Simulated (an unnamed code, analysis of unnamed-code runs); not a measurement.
**Pb_Na in monolayer NaHO: energy, spin and levels**

We look for the structure, spin, formation energy and gap states of neutral Pb_Na in monolayer NaHO. Model: a cell of 96 host atoms with 1 Na taken out and 1 Pb put in.

Main program and level: unnamed code; plane-wave PAW DFT, PBE; supercells relaxed in a periodic cell with vacuum, the primitive cell and the final single points with the Coulomb interaction cut along the normal.

This is a report of a sequence of runs, with most program output left out.

**1. Set-up**

The cell holds 96 atoms: 31 Na, 32 H, 32 O and 1 Pb. Cell: a = 13.667 Å, b = 13.665 Å, c = 36.000 Å, α = 90.0°, β = 90.0°, γ = 90.0°. It derives from NaHO (NaHO monolayer (from Cmcm)), repeated 4×4×1. Vacuum lies along c. Nearest the centre at fractional (0.500, 0.500, 0.472): Pb61 at 0.00 Å, O65 at 2.34 Å, O66 at 2.44 Å, O60 at 2.44 Å, O42 at 2.44 Å, O36 at 2.44 Å, H58 at 2.74 Å, H64 at 2.74 Å.

The cell's shortest repeat is 13.7 Å.

**2. The perfect sheet**

One layer is cut from the bulk crystal and relaxed, atoms and in-plane cell, with the Coulomb interaction cut along the normal so that the layer doesn't feel its images.

Input file cell/input.yaml:

```yaml
crystal:
  lattice:
    - [3.368587, 0.0, 0.0]
    - [0.0, 3.353145, 0.0]
    - [0.0, 0.0, 28.536399]
  atoms:
    - { symbol: Na, position: [0.0, 0.0, 0.4658782] }
    - { symbol: Na, position: [0.5, 0.5, 0.5341218] }
    - { symbol: H, position: [0.0, 0.0, 0.5794844] }
    - { symbol: H, position: [0.5, 0.5, 0.4205156] }
    - { symbol: O, position: [0.0, 0.0, 0.5456656] }
    - { symbol: O, position: [0.5, 0.5, 0.4543344] }
  periodic: [true, true, false]
basis:
  ecutwfc: 420
  xc_grid: 2
hamiltonian:
  xc: pbe
kpoints:
  mp_grid: { grid: [10, 10, 1] }
scf:
  occupations: { method: fermi_dirac, width: 0.02 }
  max_iter: 100
relax:
  f_tol: 0.005
  max_steps: 60
  cell: {}
output:
  forces: true
checkpoint:
  write: "../cell.run"
  compress: false
  write_wavefunctions: false
  write_every: 100000
```

The run is started by

```console
$ dft run input.yaml --threads 4 --pin off --max-ram 15073MiB --backend cpu --events-out ev --progress --plain --runs-dir out
```

It took 23 s on 4 threads of Arm Neoverse V2, shared host; peak memory 0.72 GiB; 86 s of CPU time.

The in-plane vectors went from 3.369 and 3.353 Å, as in the bulk, to 3.417 and 3.416 Å; the layer is 4.59 Å thick between its outer atoms.

**3. Does the sheet stay flat and symmetric?**

The defect-free supercell is relaxed from atoms displaced by 0.08 Å at random. A buckling or a charge-density wave of the sheet itself would otherwise be counted to the defect.

Input file pristine.relax/input.yaml:

```yaml
crystal:
  lattice:
    - [13.6666544843, 0.0, 0.0]
    - [0.0, 13.6647606005, 0.0]
    - [0.0, 0.0, 17.0]
  atoms:
    - { symbol: Na, position: [0.0, 0.0, 0.4405993357] }
    - { symbol: Na, position: [0.125, 0.125, 0.5594006643] }
    - { symbol: H, position: [0.0, 0.0, 0.6351415409] }
    - { symbol: H, position: [0.125, 0.125, 0.3648584591] }
[... 86 atom lines left out ...]
    - { symbol: Na, position: [0.75, 0.75, 0.4405993357] }
    - { symbol: Na, position: [0.875, 0.875, 0.5594006643] }
    - { symbol: H, position: [0.75, 0.75, 0.6351415409] }
    - { symbol: H, position: [0.875, 0.875, 0.3648584591] }
    - { symbol: O, position: [0.75, 0.75, 0.5781638393] }
    - { symbol: O, position: [0.875, 0.875, 0.4218361607] }
basis:
  ecutwfc: 420
  xc_grid: 2
hamiltonian:
  xc: pbe
kpoints:
  mp_grid: { grid: [1, 1, 1] }
scf:
  occupations: { method: fermi_dirac, width: 0.01 }
  max_iter: 100
output:
  forces: true
relax:
  f_tol: 0.015
  max_steps: 100
  random_displacement: { amplitude: 0.08, seed: 4244 }
```

Elapsed: 66 s, on 4 threads; peak memory 3.2 GiB.

At the zone centre alone the symmetric supercell lies within 1 meV an atom of the primitive cell's dense mesh.

It ends 0.002 eV above the symmetric cell, so the symmetric sheet is kept as the host.

**4. Band edges against the vacuum level**

With the interaction cut along the normal, the potential far from the sheet is the zero of energy, so band edges and defect states of different cells share one scale, as long as a cell has no dipole along the normal.

Input file host/input.yaml:

```yaml
crystal:
  lattice:
    - [3.4166636211, 0.0, 0.0]
    - [0.0, 3.4161901501, 0.0]
    - [0.0, 0.0, 36.0]
  atoms:
    - { symbol: Na, position: [0.0, 0.0, 0.4719496863] }
    - { symbol: Na, position: [0.5, 0.5, 0.5280503137] }
    - { symbol: H, position: [0.0, 0.0, 0.5638168387] }
    - { symbol: H, position: [0.5, 0.5, 0.4361831613] }
    - { symbol: O, position: [0.0, 0.0, 0.5369107019] }
    - { symbol: O, position: [0.5, 0.5, 0.4630892981] }
  periodic: [true, true, false]
basis:
  ecutwfc: 420
  xc_grid: 2
hamiltonian:
  xc: pbe
kpoints:
  mp_grid: { grid: [4, 4, 1] }
  band_path: { path: [VBM, CBM], npoints: 1 }
scf:
  occupations: { method: fixed }
  max_iter: 100
output:
  forces: true
  eigenvalues: true
  write_potential: true
  volumetric_format: npy
```

Run time: 4.3 s. Hardware: 4 threads; peak memory 0.64 GiB; 16 s of CPU time.

The band edges were searched for over the zone, on the density of this mesh. The valence top lies 4.14 eV and the conduction bottom 1.34 eV below the vacuum level: a gap of 2.80 eV.

**5. Relaxing the neutral defect**

Atoms start from random displacements, so no symmetry is imposed. The relaxation runs in a plain periodic cell, 19 Å high against 36 Å with the cut-off, with 14 Å between the perfect sheet and its image; that is cheaper, but a defect with a dipole feels the field of its images there. The electron count is odd, and the moment is held at 1 μB.

Input file q0_M1.relax/input.yaml:

```yaml
crystal:
  lattice:
    - [13.66665448, 0.0, 0.0]
    - [0.0, 13.6647606, 0.0]
    - [0.0, 0.0, 19.0]
  atoms:
    - { symbol: Na, position: [0.0, 0.0, 0.44685204] }
    - { symbol: Na, position: [0.125, 0.125, 0.55314796] }
[... 9 atom lines left out ...]
    - { symbol: O, position: [0.125, 0.375, 0.43006393] }
[... 5 atom lines left out ...]
    - { symbol: O, position: [0.125, 0.625, 0.43006393] }
[... 11 atom lines left out ...]
    - { symbol: O, position: [0.375, 0.125, 0.43006393] }
    - { symbol: Na, position: [0.25, 0.25, 0.44685204] }
    - { symbol: Na, position: [0.375, 0.375, 0.55314796] }
[... 1 atom line left out ...]
    - { symbol: H, position: [0.375, 0.375, 0.37908388] }
    - { symbol: O, position: [0.25, 0.25, 0.56993607] }
    - { symbol: O, position: [0.375, 0.375, 0.43006393] }
    - { symbol: Na, position: [0.25, 0.5, 0.44685204] }
    - { symbol: Na, position: [0.375, 0.625, 0.55314796] }
    - { symbol: H, position: [0.25, 0.5, 0.62091612] }
    - { symbol: H, position: [0.375, 0.625, 0.37908388] }
    - { symbol: O, position: [0.25, 0.5, 0.56993607] }
    - { symbol: O, position: [0.375, 0.625, 0.43006393] }
    - { symbol: Na, position: [0.25, 0.75, 0.44685204] }
[... 2 atom lines left out ...]
    - { symbol: H, position: [0.375, 0.875, 0.37908388] }
    - { symbol: O, position: [0.25, 0.75, 0.56993607] }
    - { symbol: O, position: [0.375, 0.875, 0.43006393] }
[... 5 atom lines left out ...]
    - { symbol: O, position: [0.625, 0.125, 0.43006393] }
    - { symbol: Na, position: [0.5, 0.25, 0.44685204] }
    - { symbol: Na, position: [0.625, 0.375, 0.55314796] }
    - { symbol: H, position: [0.5, 0.25, 0.62091612] }
    - { symbol: H, position: [0.625, 0.375, 0.37908388] }
    - { symbol: O, position: [0.5, 0.25, 0.56993607] }
    - { symbol: O, position: [0.625, 0.375, 0.43006393] }
    - { symbol: Pb, position: [0.5, 0.5, 0.44685204] }
    - { symbol: Na, position: [0.625, 0.625, 0.55314796] }
    - { symbol: H, position: [0.5, 0.5, 0.62091612] }
    - { symbol: H, position: [0.625, 0.625, 0.37908388] }
    - { symbol: O, position: [0.5, 0.5, 0.56993607] }
    - { symbol: O, position: [0.625, 0.625, 0.43006393] }
    - { symbol: Na, position: [0.5, 0.75, 0.44685204] }
[... 1 atom line left out ...]
    - { symbol: H, position: [0.5, 0.75, 0.62091612] }
    - { symbol: H, position: [0.625, 0.875, 0.37908388] }
    - { symbol: O, position: [0.5, 0.75, 0.56993607] }
    - { symbol: O, position: [0.625, 0.875, 0.43006393] }
[... 6 atom lines left out ...]
    - { symbol: Na, position: [0.75, 0.25, 0.44685204] }
[... 3 atom lines left out ...]
    - { symbol: O, position: [0.75, 0.25, 0.56993607] }
    - { symbol: O, position: [0.875, 0.375, 0.43006393] }
    - { symbol: Na, position: [0.75, 0.5, 0.44685204] }
[... 1 atom line left out ...]
    - { symbol: H, position: [0.75, 0.5, 0.62091612] }
[... 1 atom line left out ...]
    - { symbol: O, position: [0.75, 0.5, 0.56993607] }
    - { symbol: O, position: [0.875, 0.625, 0.43006393] }
    - { symbol: Na, position: [0.75, 0.75, 0.44685204] }
[... 3 atom lines left out ...]
    - { symbol: O, position: [0.75, 0.75, 0.56993607] }
    - { symbol: O, position: [0.875, 0.875, 0.43006393] }
basis:
  ecutwfc: 420
  xc_grid: 2
hamiltonian:
  xc: pbe
kpoints:
  mp_grid: { grid: [1, 1, 1] }
magnetization:
  spin_polarized: true
  initial_magnetization: 1
  spin_locking: { lock_magnetization: hard }
scf:
  occupations: { method: fixed }
  max_iter: 100
output:
  forces: true
relax:
  f_tol: 0.02
  max_steps: 80
  random_displacement: { amplitude: 0.03, seed: 4194 }
```

The job ended after 9 min (4 threads; peak memory 5.6 GiB).

In the next tables energies count from the displaced start, and moves from the positions in the input.

Step by step:

| step | energy less that of the first step (eV) | largest force component (eV/Å) |
| --- | --- | --- |
| 1 | 0.0000 | 2.5158 |
| 2 | -1.0122 | 0.6027 |
| 3 | -1.1447 | 0.5401 |
| 4 | -1.2312 | 0.3656 |
| 5 | -1.3239 | 0.3783 |
| 6 | -1.3753 | 0.3335 |
| 7 | -1.4043 | 0.2629 |
| 8 | -1.4076 | 0.0305 |
| 9 | -1.4076 | 0.0301 |
| 10 | -1.4129 | 0.0455 |
| 11 | -1.4164 | 0.0455 |
| 12 | -1.4174 | 0.0023 |
| 13 | -1.4174 | 0.0023 |

The atoms that moved most (Å, from the sites as typed, ahead of the random displacement, the mean shift of all atoms taken out):

| atom | dx | dy | dz | length |
| --- | --- | --- | --- | --- |
| Pb61 | 0.000 | 0.000 | -0.877 | 0.877 |
| H63 | 0.001 | -0.001 | 0.415 | 0.415 |
| O65 | 0.000 | 0.000 | 0.411 | 0.411 |
| H34 | -0.239 | -0.239 | -0.140 | 0.366 |
| H40 | -0.239 | 0.239 | -0.140 | 0.366 |
| H58 | 0.239 | -0.238 | -0.140 | 0.365 |
| H64 | 0.238 | 0.238 | -0.140 | 0.365 |
| O42 | -0.082 | 0.082 | -0.164 | 0.201 |

The atoms nearest to the centre after the run:

| atom | distance (Å) |
| --- | --- |
| Pb61 | 0.874 |
| O66 | 2.576 |
| O42 | 2.576 |
| O60 | 2.577 |
| O36 | 2.578 |
| O65 | 2.752 |
| Na38 | 3.042 |
| Na62 | 3.043 |
| Na32 | 3.044 |
| Na56 | 3.044 |
| H64 | 3.099 |
| H40 | 3.100 |
| H58 | 3.101 |
| H34 | 3.101 |

With the common shift of the atoms taken out, the largest displacement is 0.88 Å, and the sheet with its defect is 0.56 Å thicker than the perfect one.

**6. Energies and states on the vacuum scale**

Single points with the cut-off give energies without the images along the normal, and levels against the vacuum; the images in the plane remain.

The cell differs from the one that the last finished run ended in (c 19.000 → 36.000 Å).

Input file q0_M1.point.pbe/input.yaml:

```yaml
crystal:
  lattice:
    - [13.66665448, 0.0, 0.0]
    - [0.0, 13.6647606, 0.0]
    - [0.0, 0.0, 36.0]
  atoms:
    - { symbol: Na, position: [-4.03e-06, -8.287e-05, 0.47534556] }
    - { symbol: Na, position: [0.12524474, 0.12515585, 0.53096589] }
[... 33 atom lines left out ...]
    - { symbol: O, position: [0.36898875, 0.36891814, 0.45858266] }
[... 5 atom lines left out ...]
    - { symbol: O, position: [0.36898574, 0.63092083, 0.45858348] }
[... 17 atom lines left out ...]
    - { symbol: O, position: [0.63098325, 0.36893444, 0.45858889] }
    - { symbol: Pb, position: [0.49999171, 0.49991791, 0.44766087] }
[... 3 atom lines left out ...]
    - { symbol: O, position: [0.49999021, 0.49990564, 0.5483813] }
    - { symbol: O, position: [0.63097787, 0.63090079, 0.45860215] }
[... 29 atom lines left out ...]
    - { symbol: O, position: [0.87591597, 0.87583939, 0.46547601] }
  periodic: [true, true, false]
basis:
  ecutwfc: 420
  xc_grid: 2
hamiltonian:
  xc: pbe
kpoints:
  mp_grid: { grid: [1, 1, 1] }
magnetization:
  spin_polarized: true
  initial_magnetization: 1
  spin_locking: { lock_magnetization: hard }
scf:
  occupations: { method: fixed }
  max_iter: 100
output:
  forces: true
  eigenvalues: true
  eigenstates: { localisation: true }
  populations: true
  dos: { e_range: [-4, 4], de: 0.05, method: smearing }
checkpoint:
  write: "../q0_M1.point.pbe.run"
  compress: false
  write_wavefunctions: false
  write_every: 100000
```

The job ended after 4.5 min (4 threads; peak memory 11 GiB; 18 min of CPU time).

With the cut-off the largest force on the relaxed structure is 0.007 eV/Å, so the structure stays at rest.

From eigenstates.tsv, first k-point; energies on the run's zero. The participation number counts the atoms that a state is spread over, of 96; bands count from 0.

| spin | band | energy (eV) | occupation | participation | largest share on | share |
| --- | --- | --- | --- | --- | --- | --- |
| down | 252 | -4.358 | 1.00 | 21.4 | O95 | 0.09 |
| down | 253 | -4.348 | 1.00 | 23.6 | O53 | 0.08 |
| down | 254 | -4.347 | 1.00 | 23.6 | O17 | 0.08 |
| down | 255 | -4.314 | 1.00 | 4.2 | O65 | 0.42 |
| down | 256 | -4.313 | 1.00 | 4.2 | O65 | 0.42 |
| down | 257 | -4.180 | 1.00 | 7.4 | Pb61 | 0.16 |
| down | 258 | -1.425 | 0.00 | 49.4 | H3 | 0.03 |
| down | 259 | -1.159 | 0.00 | 19.1 | Pb61 | 0.18 |
| down | 260 | -0.926 | 0.00 | 9.2 | Pb61 | 0.31 |
| down | 261 | -0.627 | 0.00 | 27.1 | H34 | 0.09 |
| down | 262 | -0.627 | 0.00 | 27.1 | H40 | 0.09 |
| up | 253 | -4.348 | 1.00 | 23.5 | O53 | 0.08 |
| up | 254 | -4.347 | 1.00 | 23.5 | O17 | 0.08 |
| up | 255 | -4.320 | 1.00 | 4.3 | O65 | 0.41 |
| up | 256 | -4.320 | 1.00 | 4.3 | O65 | 0.41 |
| up | 257 | -4.276 | 1.00 | 7.6 | O36 | 0.16 |
| up | 258 | -1.977 | 1.00 | 3.2 | Pb61 | 0.55 |
| up | 259 | -1.440 | 0.00 | 51.5 | H3 | 0.03 |
| up | 260 | -1.084 | 0.00 | 41.1 | H4 | 0.04 |
| up | 261 | -0.701 | 0.00 | 17.9 | H34 | 0.13 |
| up | 262 | -0.701 | 0.00 | 17.9 | H40 | 0.13 |
| up | 263 | -0.530 | 0.00 | 25.2 | H15 | 0.11 |

Under PBE at the zone centre alone, the highest filled state is spin up, spread over 3 of 96 atoms, and the lowest empty one, 0.54 eV above it, is spin up, spread over 51 of 96 atoms.

Valence electrons by atom (Löwdin), nearest atoms first, with the excess over far atoms of the same element, which can also hold differences between inequivalent host sites (the log counts sites from 0):

| atom | distance from the centre (Å) | electrons | excess |
| --- | --- | --- | --- |
| Pb61 | 0.87 | 13.626 | - |
| O66 | 2.58 | 6.908 | -0.097 |
| O42 | 2.58 | 6.908 | -0.097 |
| O60 | 2.58 | 6.908 | -0.097 |
| O36 | 2.58 | 6.908 | -0.097 |
| O65 | 2.75 | 6.993 | -0.012 |
| Na38 | 3.04 | 8.246 | 0.010 |
| Na62 | 3.04 | 8.246 | 0.010 |

The largest moments in the atoms' spheres: Pb61 0.13, O66 0.00, O36 0.00, O42 0.00, O60 0.00, O65 0.00 μB.

Formation energy from total energies, with Na (bcc) and Pb (fcc) as references:

| total moment (μB) | formation energy (eV) |
| --- | --- |
| 1 | 2.54 |

**7. Results**

- valence top of the perfect sheet below vacuum: 4.14 eV
- gap of the perfect sheet (PBE): 2.80 eV
- largest displacement, common shift taken out: 0.88 Å
- atoms nearest to the centre: Pb 0.87, O 2.58, O 2.58, O 2.58, O 2.58, O 2.75 Å
- formation energy, elements as references (PBE): 2.54 eV
- moment of the lowest state among those obtained: 1 μB

Under PBE the neutral defect costs 2.54 eV against the perfect sheet and the elements' reference phases, with the moment held at 1 μB, the only one obtained. Keep in mind: the images lie 13.7 Å apart in the plane; semilocal functionals make the gap too small and spread bound carriers; Kohn–Sham levels are not transition levels, and excitons, strong in sheets, are left out; spin–orbit coupling, which matters for the heavy atoms here, is left out; a free-standing sheet, no substrate.

[Logs are printed without paths, hosts, clocks, repeated set-up lines and the standing remarks that a program may print on its own settings, such as how far it seeks lower states.]

[Hosts, paths, dates, database ids (printed as entryN), source tags and the programs' standing remarks are cut or masked in the printed files.]

[Maps of the electrostatic potential energy from the unnamed code leave out the sawtooth potential of an applied field or a dipole correction, so their vacuum need not be flat.]
